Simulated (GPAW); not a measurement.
# CdI2: what the settings do to the optical spectrum, part 2 of 2

Aim: to see which settings the spectrum of CdI2 depends on, and what each costs. The cell comes from an older database entry, whose edges can differ from later determinations, mostly by under a per cent.

GPAW 26.7.0; DFT, PBE, plane-wave PAW (GPAW data sets), scalar-relativistic, RPA, optical limit.

So far, electronic dielectric constant ε∞, mean over x, y and z (by symmetry where fewer were run): step 3 (dielectric function, RPA) 4.90.

## Step 7: Scissors of 1.6 eV

df.py

```python
from gpaw.response.df import DielectricFunction

df = DielectricFunction('full.gpw', frequencies={'type': 'nonlinear', 'domega0': 0.03, 'omega2': 8},
                        ecut=50,
                        eta=0.15,
                        nbands=89,
                        eshift=1.6,
                        txt='df.txt')
for direction in ['x', 'z']:
    df.get_dielectric_function(xc='RPA', direction=direction, filename=f'df_{direction}.csv')
```

Command:

```bash
$ OMP_NUM_THREADS=1 python df.py
```

Numbers of over 12 decimals in the logs are rounded to 6 here.

Log:

```text
Using integrator: PointIntegrator
NonLinearFrequencyDescriptor(from 0.000 to 56.600 eV, 481 points)
Nonperiodic BCs:  [False False False]
Using integrator: PointIntegrator
NonLinearFrequencyDescriptor(from 0.000 to 56.600 eV, 481 points)
Nonperiodic BCs:  [False False False]

Calculating chi0 body with:
    Ground state adapter containing:
    Number of spins: 1
    Number of kpoints: 405
    Number of irreducible kpoints: 50
    Number of completely occupied states: 13
    Number of partially occupied states: 13

    Linear response parametrization:
    q_c: [0.0, 0.0, 0.0]
[...]
Calculating chi0 optical extensions with:
    Ground state adapter containing:
    Number of spins: 1
    Number of kpoints: 405
    Number of irreducible kpoints: 50
    Number of completely occupied states: 13
    Number of partially occupied states: 13

    Linear response parametrization:
    Number of frequency points: 481
    Planewave cutoff: 50.0
    Number of bands: 89
    Number of planewaves: 97
    Broadening (eta): 0.15
Integrating chi0 head and wings.

Symmetries of q_c:
    Direct symmetries (Uq -> q): 12
    Indirect symmetries (TUq -> q): 0
In total 12 allowed symmetries.

50 groups of equivalent kpoints. 87.654321% reduction.

Integral kind: spectral function wings
```

Run time: 53 s. Hardware: 1 thread of Arm Neoverse V1, shared host; peak memory 0.47 GiB.

Numbers from this step:

```
electronic dielectric constant ε∞, mean over x, y and z (by symmetry where fewer were run) : 4.105
main peak of Im epsilon, first axis                                                        : 7.472 eV
```

The runs together, line E ∥ x. Table of Im ε, E ∥ x by photon energy; read off at these points:

```tsv
photon energy (eV)	base run	scissors of 1.6 eV
0.00	0	0
0.50	0.0243	0.00980
1.00	0.0531	0.0204
1.50	0.0942	0.0328
2.00	0.169	0.0484
2.50	0.413	0.0701
3.00	1.50	0.104
3.50	3.33	0.166
4.00	6.15	0.340
4.50	6.06	1.34
4.56	6.17	1.44
5.00	5.57	2.86
5.17	6.82	3.72
5.50	6.37	5.89
5.87	8.06	5.64
6.00	7.13	5.86
6.50	5.04	4.96
7.00	4.28	6.17
7.50	4.13	8.08
8.00	3.52	5.03
8.50	3.29	4.60
9.00	2.53	4.07
9.50	2.43	3.50
10.00	2.03	3.66
10.50	1.76	2.58
11.00	1.46	2.40
11.50	1.27	2.14
12.00	1.22	1.86
12.50	1.19	1.55
13.00	1.08	1.41
13.50	0.937	1.22
```

ε∞ goes from 4.90 to 4.11 and the main peak goes from 5.87 to 7.47 eV, at about the same cost with the bands' step included (this step alone took 53 s, against 54 s).

The most distinct maxima of the Im ε, E ∥ x (base run) lie at 4.56 and 5.87 eV, the highest at 5.87 eV. 

## Step 8: Scissors of 2 eV

Changes to df.py since step 7:

```diff
@@ -6,3 +6,3 @@
                         nbands=89,
-                        eshift=1.6,
+                        eshift=2.0,
                         txt='df.txt')
```

Command:

```bash
$ OMP_NUM_THREADS=1 python df.py
```

Log:

```text
Using integrator: PointIntegrator
NonLinearFrequencyDescriptor(from 0.000 to 56.600 eV, 481 points)
Nonperiodic BCs:  [False False False]
Using integrator: PointIntegrator
NonLinearFrequencyDescriptor(from 0.000 to 56.600 eV, 481 points)
Nonperiodic BCs:  [False False False]

Calculating chi0 body with:
    Ground state adapter containing:
    Number of spins: 1
    Number of kpoints: 405
    Number of irreducible kpoints: 50
    Number of completely occupied states: 13
    Number of partially occupied states: 13

    Linear response parametrization:
    q_c: [0.0, 0.0, 0.0]
[...]
Calculating chi0 optical extensions with:
    Ground state adapter containing:
    Number of spins: 1
    Number of kpoints: 405
    Number of irreducible kpoints: 50
    Number of completely occupied states: 13
    Number of partially occupied states: 13

    Linear response parametrization:
    Number of frequency points: 481
    Planewave cutoff: 50.0
    Number of bands: 89
    Number of planewaves: 97
    Broadening (eta): 0.15
Integrating chi0 head and wings.

Symmetries of q_c:
    Direct symmetries (Uq -> q): 12
    Indirect symmetries (TUq -> q): 0
In total 12 allowed symmetries.

50 groups of equivalent kpoints. 87.654321% reduction.

Integral kind: spectral function wings
```

Wall time 53 s (1 thread); peak memory 0.47 GiB.

Read-outs, printed or worked out from the files:

| Property | Result |
| --- | --- |
| electronic dielectric constant ε∞, mean over x, y and z (by symmetry where fewer were run) | 3.960 |
| main peak of Im epsilon, first axis | 7.871 eV |

The runs together, line E ∥ x. The Im ε, E ∥ x by photon energy; read off at these points:

```tsv
photon energy (eV)	base run	scissors of 2 eV
0.00	0	0
0.50	0.0243	0.00817
1.00	0.0531	0.0169
1.50	0.0942	0.0269
2.00	0.169	0.0391
2.50	0.413	0.0552
3.00	1.50	0.0782
3.50	3.33	0.115
4.00	6.15	0.187
4.50	6.06	0.431
4.56	6.17	0.511
5.00	5.57	1.52
5.17	6.82	1.94
5.50	6.37	3.36
5.87	8.06	5.70
6.00	7.13	6.19
6.50	5.04	6.11
7.00	4.28	5.63
7.50	4.13	6.44
7.85	3.51	8.12
8.00	3.52	7.22
8.50	3.29	5.09
9.00	2.53	4.36
9.50	2.43	4.20
10.00	2.03	3.57
10.50	1.76	3.36
11.00	1.46	2.57
11.50	1.27	2.48
12.00	1.22	2.07
12.50	1.19	1.81
13.00	1.08	1.50
13.50	0.937	1.31
```

ε∞ goes from 4.90 to 3.96 and the main peak goes from 5.87 to 7.87 eV, at about the same cost with the bands' step included (this step alone took 53 s, against 54 s).

## Step 9: Cost and result

Times include the step that made the bands; memory is that of the last step alone.

Times are for 1 thread of Arm Neoverse V1, shared host. The series side by side:

```tsv
no.	run	electronic dielectric constant ε∞, mean over x, y and z (by symmetry where fewer were run)	main peak of Im epsilon, first axis (eV)	time	memory (GiB)
1	dielectric function, RPA	4.902	5.871	9.7 min	0.47
2	scissors of 0.4 eV	4.660	6.270	9.7 min	0.47
3	scissors of 0.8 eV	4.451	6.671	9.7 min	0.47
4	scissors of 1.2 eV	4.268	7.071	9.7 min	0.47
5	scissors of 1.6 eV	4.105	7.472	9.7 min	0.47
6	scissors of 2 eV	3.960	7.871	9.7 min	0.47
```

## Step 10: Summary of results

```yaml
electronic_dielectric_constant_eps_infinity_mean_over_x_y_and_z_by_symmetry_where_fewer_were_run_rpa: 4.90
main_peak_of_im_epsilon_first_axis: 5.87 eV
```

In words: ε∞ moves most in “scissors of 2 eV” (-19 %), “scissors of 1.6 eV” (-16 %) and “scissors of 1.2 eV” (-13 %). On the mesh the gap is 2.36 eV and the least direct gap 2.64 eV, so on this mesh the band edges lie at different points. Across the runs of step 9 the electronic dielectric constant ε∞, mean over x, y and z (by symmetry where fewer were run) runs from 3.96 (scissors of 2 eV) to 4.90 (dielectric function, RPA). Excitons and phonon-assisted transitions are missing; PBE gaps are as a rule too small, which pulls the onset down and ε∞ up. Spin-orbit coupling is left out although heavy atoms are present. The sum runs over mesh points, so small or evenly spaced maxima can still be ripples of the mesh. In this version of GPAW the matrix elements of the optical limit are incomplete, which can lower ε − 1 by up to a tenth where first-row anions or d states rule, and shift it by more in d metals.

[Machine, clock and banner lines and Python warnings are left out of the logs.]

[Logs are printed without paths, hosts, clocks, repeated set-up lines and the standing remarks that a program may print on its own settings, such as how far it seeks lower states.]

[Hosts, paths, dates, database ids (printed as entryN), source tags and the programs' standing remarks are cut or masked in the printed files.]
